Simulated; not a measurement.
# KLaPdO3 (C2/m): the host for defect calculations

Aim: the runs on the perfect crystal KLaPdO3 (C2/m) that a defect calculation needs first.

Program: an electronic-structure code. Level of theory: plane-wave PAW DFT, PBEsol; relaxation of the host's cell and atoms; PAW set soft_1, in the first sound run; inputs show where later runs differ. Results are calculated unless marked as measured.

Most raw output is cut from this account.

**1. The structure**

It takes space group C2/m (No. 12, monoclinic). Conventional cell: a = 13.423 Å, b = 3.984 Å, c = 7.442 Å, α = 90.00°, β = 105.64°, γ = 90.00°. Nearest to K lie 7 O at 2.69 to 2.94 Å. La has 7 O at 2.40 to 2.61 Å nearest. Nearest to Pd lie 4 O at 2.00 to 2.06 Å. O has 1 Pd at 2.06 Å and 3 La at 2.40 to 2.61 Å and 2 K at 2.94 Å nearest. O has 2 Pd at 2.00 Å and 2 La at 2.46 to 2.49 Å and 2 K at 2.84 to 2.89 Å nearest. Nearest to O lie 1 Pd at 2.03 Å and 2 La at 2.50 Å and 3 K at 2.69 to 2.90 Å. Farther neighbours and most contacts between anions are not listed.

**2. Host cell relaxation**

Cell and atoms are relaxed together, until forces and stress fall under their thresholds.

File cell/input.yaml:

```yaml
crystal:
  lattice:
    - [6.7116, -1.992, 0.0]
    - [6.7116, 1.992, 0.0]
    - [-2.0069131, 0.0, 7.166702]
  atoms:
    - { symbol: K, position: [0.35744, 0.35744, 0.4348] }
    - { symbol: K, position: [0.64256, 0.64256, 0.5652] }
    - { symbol: La, position: [0.65026, 0.65026, 0.08272] }
    - { symbol: La, position: [0.34974, 0.34974, 0.91728] }
    - { symbol: Pd, position: [0.00608, 0.00608, 0.77459] }
    - { symbol: Pd, position: [0.99392, 0.99392, 0.22541] }
    - { symbol: O, position: [0.8345, 0.8345, 0.1358] }
    - { symbol: O, position: [0.1655, 0.1655, 0.8642] }
    - { symbol: O, position: [0.4941, 0.4941, 0.203] }
    - { symbol: O, position: [0.5059, 0.5059, 0.797] }
    - { symbol: O, position: [0.151, 0.151, 0.2862] }
    - { symbol: O, position: [0.849, 0.849, 0.7138] }
basis:
  ecutwfc: 420
  xc_grid: 2
hamiltonian:
  xc: pbesol
  pseudopotentials: { kind: paw, paw: { folder: soft_1 }, xc_functional: pbe }
kpoints:
  mp_grid: { grid: [7, 7, 4] }
scf:
  occupations: { method: fixed }
  max_iter: 100
relax:
  f_tol: 0.005
  max_steps: 60
  cell: {}
output:
  forces: true
  stress: true
checkpoint:
  write: "../cell.run"
  compress: false
  write_wavefunctions: false
  write_every: 100000
```

On the command line:

```
$ dft run input.yaml --threads 4 --pin off --max-ram 15073MiB --backend cpu --events-out ev --progress --plain --runs-dir out
```

It took 2.8 min on 4 threads of Arm Neoverse V1, shared host; peak memory 1.1 GiB; 11 min of CPU time.

Relaxation path:

| step | energy less that of the first step (eV) | largest force component (eV/Å) | pressure (GPa) | volume (Å³) |
| --- | --- | --- | --- | --- |
| 1 | 0.0000 | 0.3804 | -2.33 | 191.63 |
| 2 | 0.0560 | 0.6003 | 3.03 | 185.37 |
| 3 | -0.0498 | 0.1206 | -0.21 | 188.69 |
| 4 | -0.0527 | 0.0397 | -0.13 | 189.17 |
| 5 | -0.0548 | 0.0256 | 0.04 | 188.66 |
| 6 | -0.0550 | 0.0132 | 0.02 | 188.66 |
| 7 | -0.0549 | 0.0130 | 0.00 | 188.73 |
| 8 | -0.0549 | 0.0051 | 0.00 | 188.75 |
| 9 | -0.0549 | 0.0012 | 0.00 | 188.75 |
| 10 | -0.0509 | 0.0011 | -0.04 | 188.75 |
| 11 | -0.0510 | 0.0015 | 0.00 | 188.68 |
| 12* | -0.0509 | 0.0016 | 0.00 | 188.68 |

Relaxation steps marked * repeat the geometry before them on a plane-wave basis chosen anew for their cell, so energy and pressure can jump there. The log counts 2 steps on a newly chosen plane-wave basis, not all of them marked here; energy and pressure can jump at such steps. Relaxation step 2 was tried and not accepted.

Forces are held to the 4 operations that the run works with; a distortion that breaks them can't arise in this run.

| cell as run | before | after | change |
| --- | --- | --- | --- |
| a (Å) | 7.001 | 6.948 | -0.7 % |
| b (Å) | 7.001 | 6.948 | -0.7 % |
| c (Å) | 7.442 | 7.438 | -0.1 % |
| α (°) | 104.98 | 104.90 | -0.1 % |
| β (°) | 104.98 | 104.90 | -0.1 % |
| γ (°) | 33.06 | 33.05 | -0.0 % |
| volume (Å³/atom) | 15.97 | 15.72 | -1.5 % |

The atoms that moved most (Å, as changes of fractional coordinates times the final cell):

| atom | dx | dy | dz | length |
| --- | --- | --- | --- | --- |
| O10 | 0.002 | 0.000 | 0.063 | 0.064 |
| O9 | -0.002 | 0.000 | -0.063 | 0.064 |
| O8 | 0.014 | 0.000 | -0.013 | 0.019 |
| O7 | -0.014 | 0.000 | 0.013 | 0.019 |
| Pd5 | 0.008 | 0.000 | -0.007 | 0.010 |
| Pd6 | -0.008 | 0.000 | 0.007 | 0.010 |
| La3 | 0.000 | 0.000 | 0.009 | 0.009 |
| La4 | 0.000 | 0.000 | -0.009 | 0.009 |

This step gave:

```
pressure : 0.004022 GPa
```

The relaxation ends with a largest force component of 0.0016 eV/Å and a pressure of 0.00 GPa.

**3. Dielectric tensors of the host**

The response to a uniform electric field gives the electronic dielectric tensor.

This step: plane-wave PAW DFPT, PBEsol; dielectric tensors, Born charges and zone-centre modes of the host; PAW set soft_1.

File eps/input.yaml:

```yaml
crystal:
  lattice:
    - [6.6615195358, -1.9763110603, -0.001373651]
    - [6.6615195358, 1.9763110603, -0.001373651]
    - [-1.9934047574, 0.0, 7.1661724148]
  atoms:
    - { symbol: K, position: [0.3579519632, 0.3579519632, 0.4342341088] }
    - { symbol: K, position: [0.6420480368, 0.6420480368, 0.5657658912] }
    - { symbol: La, position: [0.6504775416, 0.6504775416, 0.083993982] }
    - { symbol: La, position: [0.3495224584, 0.3495224584, 0.916006018] }
    - { symbol: Pd, position: [0.0065346791, 0.0065346791, 0.7736522775] }
    - { symbol: Pd, position: [0.9934653209, 0.9934653209, 0.2263477225] }
    - { symbol: O, position: [0.833713918, 0.833713918, 0.1376357869] }
    - { symbol: O, position: [0.166286082, 0.166286082, 0.8623642131] }
    - { symbol: O, position: [0.4926505615, 0.4926505615, 0.1941397664] }
    - { symbol: O, position: [0.5073494385, 0.5073494385, 0.8058602336] }
    - { symbol: O, position: [0.1510895403, 0.1510895403, 0.286410755] }
    - { symbol: O, position: [0.8489104597, 0.8489104597, 0.713589245] }
basis:
  ecutwfc: 420
hamiltonian:
  xc: pbesol
  pseudopotentials: { kind: paw, paw: { folder: soft_1 }, xc_functional: pbe }
kpoints:
  mp_grid: { grid: [6, 6, 4] }
scf:
  occupations: { method: fixed }
  max_iter: 100
phonons:
  method: dfpt
  dielectric: true
  rigid_motions: translations
```

It took 28 min on 4 threads; peak memory 5.1 GiB.

Electronic dielectric tensor:

```
5.72 0.00 0.12
0.00 7.29 0.00
0.12 0.00 4.30
```

Static dielectric tensor:

```
15.25  0.00 -0.51
 0.00 18.48  0.00
-0.51  0.00  9.98
```

The principal values of the electronic dielectric tensor are 4.29, 5.73 and 7.29. The principal values of the static dielectric tensor are 9.93, 15.30 and 18.48.

**4. Primitive cell on a dense mesh**

A dense mesh gives the host's converged energy, against which the supercell's sampling is tested.

This step: plane-wave PAW DFT, PBEsol; single point of the host's primitive cell on a dense mesh; PAW set soft_1.

dense/input.yaml, as its differences from eps/input.yaml of step 3:

```diff
@@ -20,2 +20,3 @@
   ecutwfc: 420
+  xc_grid: 2
 hamiltonian:
@@ -24,9 +25,5 @@
 kpoints:
-  mp_grid: { grid: [6, 6, 4] }
+  mp_grid: { grid: [7, 7, 4] }
 scf:
-  occupations: { method: fixed }
-  max_iter: 100
-phonons:
-  method: dfpt
-  dielectric: true
-  rigid_motions: translations
+  occupations: { method: fermi_dirac, width: 0.01 }
+  max_iter: 80
```

Elapsed: 24 s, on 4 threads; peak memory 1 GiB; 91 s of CPU time.

**5. Self-consistent run**

This step: plane-wave PAW DFT, PBEsol; single point of the defect-free supercell, a test of its k-points; PAW set soft_1.

System of this step: KLaPdO3 (C2/m). It takes space group C2/m (No. 12, monoclinic). Conventional cell: a = 13.323 Å, b = 3.953 Å, c = 7.438 Å, α = 90.00°, β = 105.56°, γ = 90.00°. Nearest to K lie 7 O at 2.68 to 2.94 Å. Nearest to La lie 7 O at 2.37 to 2.62 Å. Nearest to Pd lie 4 O at 1.99 to 2.05 Å. Nearest to O lie 1 Pd at 2.05 Å and 3 La at 2.37 to 2.62 Å and 2 K at 2.91 Å. Nearest to O lie 2 Pd at 1.99 Å and 2 La at 2.41 to 2.45 Å and 2 K at 2.85 to 2.94 Å. O has 1 Pd at 2.03 Å and 2 La at 2.48 Å and 3 K at 2.68 to 2.89 Å nearest. Farther neighbours and most contacts between anions are not listed.

File pristine.sampling/input.yaml:

```yaml
crystal:
  lattice:
    - [0.0, -7.9052442411, 0.0]
    - [-6.6615195358, 1.9763110603, 0.001373651]
    - [1.9934047574, 0.0, -7.1661724148]
  atoms:
    - { symbol: K, position: [0.3210240184, 0.2840960735, 0.5657658912] }
    - { symbol: K, position: [0.1789759816, 0.7159039265, 0.4342341088] }
    - { symbol: La, position: [0.1747612292, 0.6990449167, 0.916006018] }
    - { symbol: La, position: [0.3252387708, 0.3009550833, 0.083993982] }
    - { symbol: Pd, position: [0.4967326604, 0.9869306419, 0.2263477225] }
    - { symbol: Pd, position: [0.0032673396, 0.0130693581, 0.7736522775] }
    - { symbol: O, position: [0.083143041, 0.3325721641, 0.8623642131] }
    - { symbol: O, position: [0.416856959, 0.6674278359, 0.1376357869] }
    - { symbol: O, position: [0.2536747192, 0.0146988771, 0.8058602336] }
    - { symbol: O, position: [0.2463252808, 0.9853011229, 0.1941397664] }
    - { symbol: O, position: [0.4244552298, 0.6978209194, 0.713589245] }
    - { symbol: O, position: [0.0755447702, 0.3021790806, 0.286410755] }
    - { symbol: K, position: [0.8210240184, 0.2840960735, 0.5657658912] }
    - { symbol: K, position: [0.6789759816, 0.7159039265, 0.4342341088] }
    - { symbol: La, position: [0.6747612292, 0.6990449167, 0.916006018] }
    - { symbol: La, position: [0.8252387708, 0.3009550833, 0.083993982] }
    - { symbol: Pd, position: [0.9967326604, 0.9869306419, 0.2263477225] }
    - { symbol: Pd, position: [0.5032673396, 0.0130693581, 0.7736522775] }
    - { symbol: O, position: [0.583143041, 0.3325721641, 0.8623642131] }
    - { symbol: O, position: [0.916856959, 0.6674278359, 0.1376357869] }
    - { symbol: O, position: [0.7536747192, 0.0146988771, 0.8058602336] }
    - { symbol: O, position: [0.7463252808, 0.9853011229, 0.1941397664] }
    - { symbol: O, position: [0.9244552298, 0.6978209194, 0.713589245] }
    - { symbol: O, position: [0.5755447702, 0.3021790806, 0.286410755] }
basis:
  ecutwfc: 420
  xc_grid: 2
hamiltonian:
  xc: pbesol
  pseudopotentials: { kind: paw, paw: { folder: soft_1 }, xc_functional: pbe }
kpoints:
  mp_grid: { grid: [1, 1, 1], shift: [0.25, 0.25, 0.25] }
scf:
  occupations: { method: fermi_dirac, width: 0.01 }
  max_iter: 80
```

Wall time 2.9 s (4 threads); peak memory 0.62 GiB; 8.7 s of CPU time.

Numbers from this step:

```yaml
energy_over_dense_mesh: -0.004725 eV/atom
```

**6. Defect free supercell relaxed from its symmetric sites**

This cell, the one that will hold the defects, is built from the relaxed host. Its coarser k-points can move the atoms a little, so it is relaxed from the symmetric sites, as the reference for the test of stability.

This step: plane-wave PAW DFT, PBEsol; relaxation of the defect-free supercell from its symmetric sites; PAW set soft_1.

pristine.symmetric/input.yaml, as its differences from pristine.sampling/input.yaml of step 5:

```diff
@@ -41 +41,12 @@
   max_iter: 80
+output:
+  forces: true
+relax:
+  f_tol: 0.01
+  max_steps: 60
+  escape_saddle: false
+checkpoint:
+  write: "../pristine.symmetric.run"
+  compress: false
+  write_wavefunctions: false
+  write_every: 100000
```

It took 8.7 s on 4 threads; peak memory 0.65 GiB; 26 s of CPU time.

The steps of the relaxation:

| step | energy less that of the first step (eV) | largest force component (eV/Å) |
| --- | --- | --- |
| 1 | 0.0000 | 0.0867 |
| 2 | -0.0039 | 0.0714 |
| 3 | -0.0068 | 0.0225 |
| 4 | -0.0073 | 0.0051 |

Forces are held to the 4 operations that the run works with; a distortion that breaks them can't arise in this run.

The atoms that moved most (Å):

| atom | dx | dy | dz | length |
| --- | --- | --- | --- | --- |
| K1 | -0.002 | 0.017 | -0.004 | 0.018 |
| K2 | 0.002 | -0.017 | 0.004 | 0.018 |
| K13 | -0.002 | 0.017 | -0.004 | 0.018 |
| K14 | 0.002 | -0.017 | 0.004 | 0.018 |
| O11 | -0.002 | -0.011 | 0.009 | 0.014 |
| O23 | -0.002 | -0.011 | 0.009 | 0.014 |
| O12 | 0.002 | 0.011 | -0.009 | 0.014 |
| O24 | 0.002 | 0.011 | -0.009 | 0.014 |

The relaxed structure:

```xyz
24
Lattice="0.0000 -7.9052 0.0000 -6.6615 1.9763 0.0014 1.9934 0.0000 -7.1662" Properties=species:S:1:pos:R:3 pbc="T T T"
K    -0.7671   -1.9593   -4.0580
K    -3.9010   -0.0170   -3.1068
La   -2.8299   -0.0009   -6.5601
La   -1.8382   -1.9754   -0.6047
Pd   -6.1206   -1.9758   -1.6326
Pd    1.4525   -0.0005   -5.5322
O    -0.4964    0.0115   -6.1804
O    -4.1717   -1.9878   -0.9844
O     1.5075   -1.9786   -5.7847
O    -6.1757    0.0022   -1.3801
O    -3.2284   -1.9872   -5.1037
O    -1.4398    0.0109   -2.0611
K    -0.7671   -5.9119   -4.0580
K    -3.9010   -3.9696   -3.1068
La   -2.8299   -3.9535   -6.5601
La   -1.8382   -5.9281   -0.6047
Pd   -6.1206   -5.9284   -1.6326
Pd    1.4525   -3.9531   -5.5322
O    -0.4964   -3.9412   -6.1804
O    -4.1717   -5.9404   -0.9844
O     1.5075   -5.9312   -5.7847
O    -6.1757   -3.9504   -1.3801
O    -3.2284   -5.9398   -5.1037
O    -1.4398   -3.9417   -2.0611
```

The relaxation ends 0.3 meV an atom lower, with a largest force component of 0.0051 eV/Å.

**7. Defect free supercell relaxed from displaced atoms**

This step: plane-wave PAW DFT, PBEsol; relaxation of the defect-free supercell from random displacements, a test of the host's stability; PAW set soft_1.

pristine.rattled/input.yaml, as its differences from pristine.symmetric/input.yaml of step 6:

```diff
@@ -45,6 +45,6 @@
   f_tol: 0.01
-  max_steps: 60
-  escape_saddle: false
+  max_steps: 120
+  random_displacement: { amplitude: 0.08, seed: 2878 }
 checkpoint:
-  write: "../pristine.symmetric.run"
+  write: "../pristine.rattled.run"
   compress: false
```

The job ended after 27 s (4 threads; peak memory 0.66 GiB; 89 s of CPU time).

Relaxation path:

| step | energy less that of the first step (eV) | largest force component (eV/Å) |
| --- | --- | --- |
| 1 | 0.0000 | 3.3414 |
| 2 | -0.4086 | 1.3966 |
| 3 | -0.7183 | 0.5616 |
| 4 | -0.9252 | 0.1966 |
| 5 | -0.9406 | 0.0494 |
| 6 | -0.9418 | 0.0378 |
| 7 | -0.9425 | 0.0265 |
| 8 | -0.9431 | 0.0070 |
| 9 | -0.9431 | 0.0070 |

The atoms that moved most (Å, from the sites as typed, ahead of the random displacement, the mean shift of all atoms taken out):

| atom | dx | dy | dz | length |
| --- | --- | --- | --- | --- |
| K14 | 0.004 | -0.019 | 0.005 | 0.020 |
| K1 | -0.004 | 0.019 | -0.005 | 0.020 |
| K13 | -0.004 | 0.018 | -0.004 | 0.019 |
| K2 | 0.004 | -0.018 | 0.004 | 0.019 |
| O23 | -0.003 | -0.013 | 0.011 | 0.017 |
| O12 | 0.002 | 0.013 | -0.011 | 0.017 |
| O24 | 0.003 | 0.012 | -0.010 | 0.016 |
| O11 | -0.002 | -0.012 | 0.010 | 0.016 |

Final coordinates:

```xyz
24
Lattice="0.0000 -7.9052 0.0000 -6.6615 1.9763 0.0014 1.9934 0.0000 -7.1662" Properties=species:S:1:pos:R:3 pbc="T T T"
K    -0.7778   -1.9495   -4.0729
K    -3.9089   -0.0100   -3.1210
La   -2.8396    0.0078   -6.5750
La   -1.8476   -1.9681   -0.6199
Pd   -6.1303   -1.9678   -1.6469
Pd    1.4433    0.0067   -5.5465
O    -0.5059    0.0206   -6.1963
O    -4.1811   -1.9808   -0.9973
O     1.4964   -1.9713   -5.8011
O    -6.1844    0.0108   -1.3949
O    -3.2378   -1.9799   -5.1166
O    -1.4492    0.0206   -2.0769
K    -0.7787   -5.9025   -4.0718
K    -3.9089   -3.9637   -3.1201
La   -2.8393   -3.9450   -6.5735
La   -1.8477   -5.9208   -0.6182
Pd   -6.1307   -5.9198   -1.6468
Pd    1.4434   -3.9452   -5.5462
O    -0.5057   -3.9321   -6.1957
O    -4.1813   -5.9336   -0.9972
O     1.4980   -5.9238   -5.7984
O    -6.1839   -3.9418   -1.3922
O    -3.2381   -5.9340   -5.1164
O    -1.4490   -3.9328   -2.0767
```

The relaxation ends 39 meV an atom lower than the displaced start, with a largest force component of 0.0070 eV/Å.

**8. Outcome**

```json
{
  "primitive cell vectors, lengths": "6.948, 6.948, 7.438 Å",
  "electronic dielectric constant": "principal values (4.29, 5.73, 7.29)",
  "static dielectric constant": "principal values (9.93, 15.30, 18.48)",
  "gap on the k-mesh of the response run (PBEsol)": "0.30 eV",
  "supercell relaxed in its symmetry less the displaced and relaxed one": "0.000 eV",
  "energy an atom at one point at (¼, ¼, ¼) less that on the dense mesh": "-0.005 eV"
}
```

**Reading.** Step 6: First to last step the energy falls by 0.007 eV; the largest move, 0.018 Å, is that of K1 and 3 other atoms alike. Step 7: The energy fell by 0.943 eV from the randomly displaced start; against the sites as typed, K14 ends farthest off, by 0.02 Å, once the mean shift is taken out. The displaced cell ends within 0.01 eV of the symmetric one relaxed in its symmetry; both have left the space group of the host as typed, so the structure that they share lies below it at these k-points. The k-mesh can miss the band edges, so this gap is an upper bound at this level. All at zero temperature.

[Logs are printed without paths, hosts, clocks, repeated set-up lines and the standing remarks that a program may print on its own settings, such as how far it seeks lower states.]

[Hosts, paths, dates, database ids (printed as entryN), source tags and the programs' standing remarks are cut or masked in the printed files.]

[Runs of the host that timed out are not shown.]

[For some hosts the program warned that the k-mesh of the response run may be too coarse for force constants and the static dielectric constant; such warnings are not always shown.]

[The program warned that the k-mesh of a response run behind this text may be too coarse: force constants, and the static dielectric constant and all else formed from them, are not shown converged.]
